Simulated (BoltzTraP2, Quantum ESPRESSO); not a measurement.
# Band extrema and thermoelectric coefficients of AlP, part 2 of 4

Wanted: the gap, valleys, effective masses and constant-relaxation-time transport of AlP.

Quantum ESPRESSO 7.5; DFT LDA, scalar-relativistic, plane waves, GBRV ultrasoft pseudopotentials.

So far, gap on the ground-state mesh (eV): step 2 (a first look on a coarse mesh) 1.43.

The database entry behind the starting cell differs from later determinations by our own check (0.1 to 0.3 % short, probably kX units), so it need not match the best structure at ambient conditions.

## Step 3: Ground state

The self-consistent density of the unstrained cell, on which its band runs build.

scf.in

```
&control
   calculation = 'scf'
   prefix = 'x'
   outdir = './tmp'
   pseudo_dir = './pseudo'
   tprnfor = .true.
   tstress = .true.
/
&system
   ibrav = 0
   nat = 2
   ntyp = 2
   ecutwfc = 40.0
   ecutrho = 240.0
   occupations = 'fixed'
   nbnd = 6
/
&electrons
   conv_thr = 1.0d-12
   mixing_beta = 0.7
   electron_maxstep = 100
/
ATOMIC_SPECIES
 Al     26.9815  Al.upf
 P      30.9738  P.upf
CELL_PARAMETERS angstrom
     0.000000000    2.725500000    2.725500000
     2.725500000    0.000000000    2.725500000
     2.725500000    2.725500000    0.000000000
ATOMIC_POSITIONS crystal
 Al     0.000000000   0.000000000   0.000000000
 P      0.250000000   0.250000000   0.250000000
K_POINTS automatic
 8 8 8 0 0 0
```

Started as:

```
> OMP_NUM_THREADS=1 mpirun -n 4 pw.x -nk 4 -in scf.in > scf.out
```

Log:

```text
[banner, memory and clock lines left out]
Program PWSCF v.7.5

     Message from routine setup:
     using ibrav=0 with symmetry is DISCOURAGED, use correct ibrav instead

     G-vector sticks info

     bravais-lattice index     =            0
     lattice parameter (alat)  =       7.2838  a.u.
     unit-cell volume          =     273.2531 (a.u.)^3
     number of atoms/cell      =            2
     number of atomic types    =            2
     number of electrons       =         8.00
     number of Kohn-Sham states=            6
     kinetic-energy cutoff     =      40.0000  Ry
     charge density cutoff     =     240.0000  Ry
     scf convergence threshold =      1.0E-12
     mixing beta               =       0.7000
     number of iterations used =            8  plain     mixing
     Exchange-correlation=  SLA  PZ   NOGX NOGC
                           (   1   1   0   0   0   0   0)

     celldm(1)=   7.283834  celldm(2)=   0.000000  celldm(3)=   0.000000
     celldm(4)=   0.000000  celldm(5)=   0.000000  celldm(6)=   0.000000

     crystal axes: (cart. coord. in units of alat)
               a(1) = (   0.000000   0.707107   0.707107 )
               a(2) = (   0.707107   0.000000   0.707107 )
               a(3) = (   0.707107   0.707107   0.000000 )

     reciprocal axes: (cart. coord. in units 2 pi/alat)
               b(1) = ( -0.707107  0.707107  0.707107 )
               b(2) = (  0.707107 -0.707107  0.707107 )
               b(3) = (  0.707107  0.707107 -0.707107 )

     PseudoPot. # 1 for Al read from file:
     ./pseudo/Al.upf
     Pseudo is Ultrasoft + core correction, Zval =  3.0
     Using radial grid of  893 points,  3 beta functions with:
                l(1) =   0
                l(2) =   1
                l(3) =   2
     Q(r) pseudized with  8 coefficients,  rinner =    0.900   0.900   0.900
                                                       0.900   0.900

     PseudoPot. # 2 for P  read from file:
     ./pseudo/P.upf
     Pseudo is Ultrasoft + core correction, Zval =  5.0
     Using radial grid of  903 points,  6 beta functions with:
                l(1) =   0
                l(2) =   0
                l(3) =   1
                l(4) =   1
                l(5) =   2
                l(6) =   2
     Q(r) pseudized with  8 coefficients,  rinner =    1.300   1.300   1.300
                                                       1.300   1.300

     atomic species   valence    mass     pseudopotential
     Al                3.00    26.98150     Al( 1.00)
     P                 5.00    30.97380     P ( 1.00)

     24 Sym. Ops. (no inversion) found

   Cartesian axes

     site n.     atom                  positions (alat units)
         1        Al     tau(   1) = (   0.0000000   0.0000000   0.0000000  )
         2        P      tau(   2) = (   0.3535534   0.3535534   0.3535534  )

     number of k points=    29
                       cart. coord. in units 2pi/alat
        k(    1) = (   0.0000000   0.0000000   0.0000000), wk =   0.0039062
        k(    2) = (   0.0883883   0.0883883  -0.0883883), wk =   0.0312500
        k(    3) = (   0.1767767   0.1767767  -0.1767767), wk =   0.0312500
        k(    4) = (   0.2651650   0.2651650  -0.2651650), wk =   0.0312500
        k(    5) = (  -0.3535534  -0.3535534   0.3535534), wk =   0.0156250
        k(    6) = (   0.1767767   0.0000000   0.0000000), wk =   0.0234375
        k(    7) = (   0.2651650   0.0883883  -0.0883883), wk =   0.0937500
        k(    8) = (   0.3535534   0.1767767  -0.1767767), wk =   0.0937500
        k(    9) = (  -0.2651650  -0.4419417   0.4419417), wk =   0.0937500
        k(   10) = (  -0.1767767  -0.3535534   0.3535534), wk =   0.0937500
        k(   11) = (  -0.0883883  -0.2651650   0.2651650), wk =   0.0937500
        k(   12) = (   0.0000000  -0.1767767   0.1767767), wk =   0.0468750
        k(   13) = (   0.3535534   0.0000000   0.0000000), wk =   0.0234375
        k(   14) = (   0.4419417   0.0883883  -0.0883883), wk =   0.0937500
        k(   15) = (  -0.1767767  -0.5303301   0.5303301), wk =   0.0937500
        k(   16) = (  -0.0883883  -0.4419417   0.4419417), wk =   0.0937500
[...]
k(   22) = (   0.3535534   0.1767767   0.0000000), wk =   0.0937500
        k(   23) = (  -0.2651650  -0.4419417   0.6187184), wk =   0.1875000
        k(   24) = (  -0.1767767  -0.3535534   0.5303301), wk =   0.0937500
        k(   25) = (  -0.1767767  -0.5303301   0.7071068), wk =   0.0937500
        k(   26) = (  -0.0883883  -0.4419417   0.6187184), wk =   0.1875000
        k(   27) = (   0.0000000  -0.3535534   0.5303301), wk =   0.0937500
        k(   28) = (  -0.7071068   0.1767767  -0.0000000), wk =   0.0468750
        k(   29) = (  -0.7071068   0.3535534   0.0000000), wk =   0.0234375

     Dense  grid:    17153 G-vectors     FFT dimensions: (  36,  36,  36)

     Smooth grid:     9377 G-vectors     FFT dimensions: (  30,  30,  30)

     Initial potential from superposition of free atoms

     starting charge       7.9977, renormalised to       8.0000
     Starting wfcs are    8 randomized atomic wfcs

     per-process dynamical memory:    17.4 Mb

     Self-consistent Calculation

     iteration #  1     ecut=    40.00 Ry     beta= 0.70
     Davidson diagonalization with overlap
     ethr =  1.00E-02,  avg # of iterations =  3.3

     total energy              =     -22.27082522 Ry
     estimated scf accuracy    <       0.09289590 Ry

     iteration #  2     ecut=    40.00 Ry     beta= 0.70
     Davidson diagonalization with overlap
     ethr =  1.16E-03,  avg # of iterations =  2.1

     total energy              =     -22.29061318 Ry
     estimated scf accuracy    <       0.01510565 Ry

     iteration #  3     ecut=    40.00 Ry     beta= 0.70
     Davidson diagonalization with overlap
     ethr =  1.89E-04,  avg # of iterations =  2.5

     total energy              =     -22.29319424 Ry
     estimated scf accuracy    <       0.00042955 Ry

     iteration #  4     ecut=    40.00 Ry     beta= 0.70
     Davidson diagonalization with overlap
     ethr =  5.37E-06,  avg # of iterations =  5.9

     total energy              =     -22.29322624 Ry
     estimated scf accuracy    <       0.00004369 Ry

     iteration #  5     ecut=    40.00 Ry     beta= 0.70
     Davidson diagonalization with overlap
     ethr =  5.46E-07,  avg # of iterations =  4.1

     total energy              =     -22.29324514 Ry
     estimated scf accuracy    <       0.00000109 Ry

     iteration #  6     ecut=    40.00 Ry     beta= 0.70
     Davidson diagonalization with overlap
     ethr =  1.36E-08,  avg # of iterations =  5.0

     total energy              =     -22.29324853 Ry
     estimated scf accuracy    <       0.00000002 Ry

     iteration #  7     ecut=    40.00 Ry     beta= 0.70
     Davidson diagonalization with overlap
     ethr =  2.73E-10,  avg # of iterations =  4.5

     total energy              =     -22.29324856 Ry
     estimated scf accuracy    <          4.6E-10 Ry

     iteration #  8     ecut=    40.00 Ry     beta= 0.70
     Davidson diagonalization with overlap
     ethr =  5.70E-12,  avg # of iterations =  5.3

     total energy              =     -22.29324856 Ry
     estimated scf accuracy    <          1.2E-10 Ry

     iteration #  9     ecut=    40.00 Ry     beta= 0.70
     Davidson diagonalization with overlap
     ethr =  1.50E-12,  avg # of iterations =  2.1

     total energy              =     -22.29324856 Ry
     estimated scf accuracy    <          6.8E-12 Ry

     iteration # 10     ecut=    40.00 Ry     beta= 0.70
     Davidson diagonalization with overlap
     ethr =  1.00E-13,  avg # of iterations =  3.5

     End of self-consistent calculation

          k = 0.0000 0.0000 0.0000 (  1211 PWs)   bands (ev):

    -6.6916   4.8770   4.8770   4.8770   7.9882   9.3297

          k = 0.0884 0.0884-0.0884 (  1185 PWs)   bands (ev):

    -6.5170   3.6193   4.7239   4.7239   8.4254   9.6161

          k = 0.1768 0.1768-0.1768 (  1176 PWs)   bands (ev):

    -6.0246   1.6410   4.4218   4.4218   8.0448   9.9266

          k = 0.2652 0.2652-0.2652 (  1167 PWs)   bands (ev):

    -5.3588  -0.0256   4.1815   4.1815   7.6661   9.7419

          k =-0.3536-0.3536 0.3536 (  1170 PWs)   bands (ev):

    -4.9778  -0.7525   4.0946   4.0946   7.5302   9.5999

          k = 0.1768 0.0000 0.0000 (  1179 PWs)   bands (ev):

    -6.4585   3.7340   4.3904   4.3904   8.6966   9.1121

          k = 0.2652 0.0884-0.0884 (  1170 PWs)   bands (ev):

    -6.0696   2.2092   4.0137   4.0807   8.4723   9.5230

          k = 0.3536 0.1768-0.1768 (  1174 PWs)   bands (ev):

    -5.4452   0.5241   3.6260   3.8009   8.2485   9.6530

          k =-0.2652-0.4419 0.4419 (  1168 PWs)   bands (ev):

    -4.9098  -0.5371   3.2486   3.8192   8.1519   9.4548

          k =-0.1768-0.3536 0.3536 (  1160 PWs)   bands (ev):

    -5.0441  -0.2912   3.0956   4.0530   8.3147   9.5619

          k =-0.0884-0.2652 0.2652 (  1167 PWs)   bands (ev):

    -5.6710   1.0514   3.2463   4.4175   8.6795   9.8887

          k = 0.0000-0.1768 0.1768 (  1169 PWs)   bands (ev):

    -6.2350   2.6445   3.8358   4.7282   8.9831   9.4702

          k = 0.3536 0.0000 0.0000 (  1174 PWs)   bands (ev):

    -5.7953   1.9374   3.5558   3.5558   7.5961   8.8332

          k = 0.4419 0.0884-0.0884 (  1168 PWs)   bands (ev):

    -5.2664   0.8413   2.9335   3.2881   7.4972   8.7379

          k =-0.1768-0.5303 0.5303 (  1168 PWs)   bands (ev):

    -4.7112  -0.1069   2.1479   3.2917   7.5338  10.0703

          k =-0.0884-0.4419 0.4419 (  1164 PWs)   bands (ev):

    -4.6226  -0.2149   1.7089   3.5619   7.8680  10.9039

          k = 0.0000-0.3536 0.3536 (  1171 PWs)   bands (ev):

[...]
k = 0.5303-0.0000 0.0000 (  1162 PWs)   bands (ev):

[...]
k =-0.0884-0.6187 0.6187 (  1166 PWs)   bands (ev):

[...]
k = 0.0000-0.5303 0.5303 (  1154 PWs)   bands (ev):

[...]
k =-0.7071 0.0000 0.0000 (  1162 PWs)   bands (ev):

[...]
k = 0.3536 0.1768 0.0000 (  1169 PWs)   bands (ev):

[...]
k =-0.2652-0.4419 0.6187 (  1162 PWs)   bands (ev):

[...]
k =-0.1768-0.3536 0.5303 (  1164 PWs)   bands (ev):

[...]
k =-0.1768-0.5303 0.7071 (  1171 PWs)   bands (ev):

    -4.7612   0.2002   2.3106   2.8343   7.7543   8.6578

          k =-0.0884-0.4419 0.6187 (  1169 PWs)   bands (ev):

    -4.3924  -0.1579   1.6135   2.6618   8.1498  10.0110

          k = 0.0000-0.3536 0.5303 (  1166 PWs)   bands (ev):

    -4.5202  -0.0208   1.4569   2.9941   8.6156  10.3859

          k =-0.7071 0.1768-0.0000 (  1160 PWs)   bands (ev):

    -4.2749  -0.3509   2.1640   2.3069   7.4110   8.3308

          k =-0.7071 0.3536 0.0000 (  1176 PWs)   bands (ev):

    -4.2480  -0.1234   1.6305   1.9836   9.1053  10.7020

     highest occupied, lowest unoccupied level (ev):     4.8770    6.3113

!    total energy              =     -22.29324856 Ry
     estimated scf accuracy    <          2.5E-13 Ry

     The total energy is the sum of the following terms:
     one-electron contribution =       3.52295886 Ry
     hartree contribution      =       1.83292016 Ry
     xc contribution           =     -10.18041705 Ry
     ewald contribution        =     -17.46871052 Ry

     convergence has been achieved in  10 iterations

     Forces acting on atoms (cartesian axes, Ry/au):

     atom    1 type  1   force =     0.00000000    0.00000000    0.00000000
     atom    2 type  2   force =    -0.00000000   -0.00000000    0.00000000

     Total force =     0.000000     Total SCF correction =     0.000000

     Computing stress (Cartesian axis) and pressure

          total   stress  (Ry/bohr**3)                   (kbar)     P=       -9.02
  -0.00006130   0.00000000  -0.00000000           -9.02        0.00       -0.00
   0.00000000  -0.00006130   0.00000000            0.00       -9.02        0.00
   0.00000000   0.00000000  -0.00006130            0.00        0.00       -9.02

     XML data file, charge density, pseudopotentials, collected wavefunctions
```

Wall time 2.3 s (4 MPI ranks of Arm Neoverse V2, shared host); peak memory 0.08 GiB.

This step gave:

- free energy: -303.3151 eV
- energy per atom: -151.6575 eV
- pressure: -0.9020 GPa
- gap on the ground-state mesh: 1.434 eV

At this level the gap is 1.43 eV on the k-mesh of the self-consistent run, which can miss the band edges.

## Step 4: Band mesh and path

Transport needs the bands over the whole zone. They are solved at fixed density on 20×20×20 points, with empty bands.

nscf.in

```
&control
  verbosity = 'high'
   calculation = 'nscf'
   prefix = 'x'
   outdir = './tmp'
   pseudo_dir = './pseudo'
/
&system
  nbnd = 12
   ibrav = 0
   nat = 2
   ntyp = 2
   ecutwfc = 40.0
   ecutrho = 240.0
   occupations = 'fixed'
/
&electrons
  diago_full_acc = .true.
  diago_thr_init = 1.0d-9
   conv_thr = 1.0d-12
   mixing_beta = 0.7
   electron_maxstep = 100
/
ATOMIC_SPECIES
 Al     26.9815  Al.upf
 P      30.9738  P.upf
CELL_PARAMETERS angstrom
     0.000000000    2.725500000    2.725500000
     2.725500000    0.000000000    2.725500000
     2.725500000    2.725500000    0.000000000
ATOMIC_POSITIONS crystal
 Al     0.000000000   0.000000000   0.000000000
 P      0.250000000   0.250000000   0.250000000
K_POINTS automatic
 20 20 20 0 0 0
```

Started as:

```
> OMP_NUM_THREADS=1 mpirun -n 4 pw.x -nk 4 -in nscf.in > nscf.out
```

Log:

```text
[banner, memory and clock lines left out]
Program PWSCF v.7.5

     Atomic positions and unit cell read from directory:
     ./tmp/x.save/

     Message from routine setup:
     using ibrav=0 with symmetry is DISCOURAGED, use correct ibrav instead

     G-vector sticks info

     bravais-lattice index     =            0
     lattice parameter (alat)  =       7.2838  a.u.
     unit-cell volume          =     273.2531 (a.u.)^3
     number of atoms/cell      =            2
     number of atomic types    =            2
     number of electrons       =         8.00
     number of Kohn-Sham states=           12
     kinetic-energy cutoff     =      40.0000  Ry
     charge density cutoff     =     240.0000  Ry
     Exchange-correlation=  SLA  PZ   NOGX NOGC
                           (   1   1   0   0   0   0   0)

     celldm(1)=   7.283834  celldm(2)=   0.000000  celldm(3)=   0.000000
     celldm(4)=   0.000000  celldm(5)=   0.000000  celldm(6)=   0.000000

     crystal axes: (cart. coord. in units of alat)
               a(1) = (   0.000000   0.707107   0.707107 )
               a(2) = (   0.707107   0.000000   0.707107 )
               a(3) = (   0.707107   0.707107   0.000000 )

     reciprocal axes: (cart. coord. in units 2 pi/alat)
               b(1) = ( -0.707107  0.707107  0.707107 )
               b(2) = (  0.707107 -0.707107  0.707107 )
               b(3) = (  0.707107  0.707107 -0.707107 )

     PseudoPot. # 1 for Al read from file:
     ./pseudo/Al.upf
     Pseudo is Ultrasoft + core correction, Zval =  3.0
     Using radial grid of  893 points,  3 beta functions with:
                l(1) =   0
                l(2) =   1
                l(3) =   2
     Q(r) pseudized with  8 coefficients,  rinner =    0.900   0.900   0.900
                                                       0.900   0.900

     PseudoPot. # 2 for P  read from file:
     ./pseudo/P.upf
     Pseudo is Ultrasoft + core correction, Zval =  5.0
     Using radial grid of  903 points,  6 beta functions with:
                l(1) =   0
                l(2) =   0
                l(3) =   1
                l(4) =   1
                l(5) =   2
                l(6) =   2
     Q(r) pseudized with  8 coefficients,  rinner =    1.300   1.300   1.300
                                                       1.300   1.300

     atomic species   valence    mass     pseudopotential
     Al                3.00    26.98150     Al( 1.00)
     P                 5.00    30.97380     P ( 1.00)

     24 Sym. Ops. (no inversion) found

   Cartesian axes

     site n.     atom                  positions (alat units)
         1        Al     tau(   1) = (   0.0000000   0.0000000   0.0000000  )
         2        P      tau(   2) = (   0.3535534   0.3535534   0.3535534  )

   Crystallographic axes

     site n.     atom                  positions (cryst. coord.)
         1        Al     tau(   1) = (  0.0000000  0.0000000  0.0000000  )
         2        P      tau(   2) = (  0.2500000  0.2500000  0.2500000  )

     number of k points=   256
                       cart. coord. in units 2pi/alat
        k(    1) = (   0.0000000   0.0000000   0.0000000), wk =   0.0002500
        k(    2) = (   0.0353553   0.0353553  -0.0353553), wk =   0.0020000
        k(    3) = (   0.0707107   0.0707107  -0.0707107), wk =   0.0020000
        k(    4) = (   0.1060660   0.1060660  -0.1060660), wk =   0.0020000
        k(    5) = (   0.1414214   0.1414214  -0.1414214), wk =   0.0020000
        k(    6) = (   0.1767767   0.1767767  -0.1767767), wk =   0.0020000
        [...]

                       cryst. coord.
        k(    1) = (   0.0000000   0.0000000   0.0000000), wk =   0.0002500
        k(    2) = (  -0.0000000  -0.0000000   0.0500000), wk =   0.0020000
        k(    3) = (  -0.0000000  -0.0000000   0.1000000), wk =   0.0020000
        k(    4) = (   0.0000000   0.0000000   0.1500000), wk =   0.0020000
        k(    5) = (  -0.0000000  -0.0000000   0.2000000), wk =   0.0020000
        k(    6) = (   0.0000000   0.0000000   0.2500000), wk =   0.0020000
        [...]

     Dense  grid:    17153 G-vectors     FFT dimensions: (  36,  36,  36)

     Smooth grid:     9377 G-vectors     FFT dimensions: (  30,  30,  30)

     Dynamical RAM for                 wfc:       0.21 MB

     Dynamical RAM for     wfc (w. buffer):       0.21 MB

     Dynamical RAM for           str. fact:       0.52 MB

     Dynamical RAM for           local pot:       0.00 MB

     Dynamical RAM for          nlocal pot:       0.48 MB

     Dynamical RAM for                qrad:       2.49 MB

     Dynamical RAM for          rho,v,vnew:       1.85 MB

     Dynamical RAM for           G-vectors:       1.05 MB

     Dynamical RAM for          h,s,v(r/c):       0.03 MB

     Dynamical RAM for          <psi|beta>:       0.00 MB

     Dynamical RAM for                 psi:       0.43 MB

     Dynamical RAM for                hpsi:       0.43 MB

     Dynamical RAM for                spsi:       0.43 MB

     Dynamical RAM for      wfcinit/wfcrot:       0.43 MB

     Dynamical RAM for           addusdens:      12.43 MB

     The potential is recalculated from file :
     ./tmp/x.save/charge-density

     Starting wfcs are    8 randomized atomic wfcs +    4 random wfcs

     Band Structure Calculation
     Davidson diagonalization with overlap

     Computing kpt #:     1  of    64 on this pool

     Computing kpt #:     2  of    64 on this pool

     Computing kpt #:     3  of    64 on this pool

     Computing kpt #:     4  of    64 on this pool

     Computing kpt #:     5  of    64 on this pool

     Computing kpt #:     6  of    64 on this pool

     Computing kpt #:     7  of    64 on this pool

     Computing kpt #:     8  of    64 on this pool

     Computing kpt #:     9  of    64 on this pool

     Computing kpt #:    10  of    64 on this pool

     Computing kpt #:    11  of    64 on this pool

     Computing kpt #:    12  of    64 on this pool

     Computing kpt #:    13  of    64 on this pool

     Computing kpt #:    14  of    64 on this pool

     Computing kpt #:    15  of    64 on this pool

     Computing kpt #:    16  of    64 on this pool

[...]
Computing kpt #:    57  of    64 on this pool

     Computing kpt #:    58  of    64 on this pool

     Computing kpt #:    59  of    64 on this pool

     Computing kpt #:    60  of    64 on this pool

     Computing kpt #:    61  of    64 on this pool

     Computing kpt #:    62  of    64 on this pool

     Computing kpt #:    63  of    64 on this pool

     Computing kpt #:    64  of    64 on this pool

     ethr =  1.00E-09,  avg # of iterations = 64.4

     End of band structure calculation

          k = 0.0000 0.0000 0.0000 (  1211 PWs)   bands (ev):

    -6.6916   4.8770   4.8770   4.8770   7.9882   9.3297   9.3297   9.3297
    13.6773  13.6773  14.7844  16.9762

          k = 0.0354 0.0354-0.0354 (  1209 PWs)   bands (ev):

    -6.6633   4.6146   4.8499   4.8499   8.1647   9.3577   9.3825   9.3825
    13.5598  13.5598  14.9258  16.8345

          k = 0.0707 0.0707-0.0707 (  1191 PWs)   bands (ev):

    -6.5793   3.9928   4.7749   4.7749   8.4040   9.5247   9.5247   9.5864
    13.3008  13.3008  15.2867  16.5462

          k = 0.1061 0.1061-0.1061 (  1173 PWs)   bands (ev):

    -6.4417   3.2274   4.6671   4.6671   8.3887   9.7094   9.7094  10.1608
    13.0629  13.0629  15.5099  16.5694

     [... levels at further points cut ...]
          k =-0.7071 0.3536 0.0000 (  1176 PWs)   bands (ev):

    -4.2480  -0.1234   1.6305   1.9836   9.1053  10.7017  10.8852  11.1271
    15.9821  16.6966  18.0324  18.9525

     highest occupied, lowest unoccupied level (ev):     4.8770    6.3113

     XML data file, pseudopotentials, collected wavefunctions
```

The job ended after 22 s (4 MPI ranks; peak memory 0.08 GiB).

This step gave:

```
gap on the band mesh : 1.434 eV
```

(Continued in part 3 of 4.)

[Launcher and loader lines and one remark on files are left out of these logs.]

[Logs are printed without paths, hosts, clocks, repeated set-up lines and the standing remarks that a program may print on its own settings, such as how far it seeks lower states.]

[Hosts, paths, dates, database ids (printed as entryN), source tags and the programs' standing remarks are cut or masked in the printed files.]
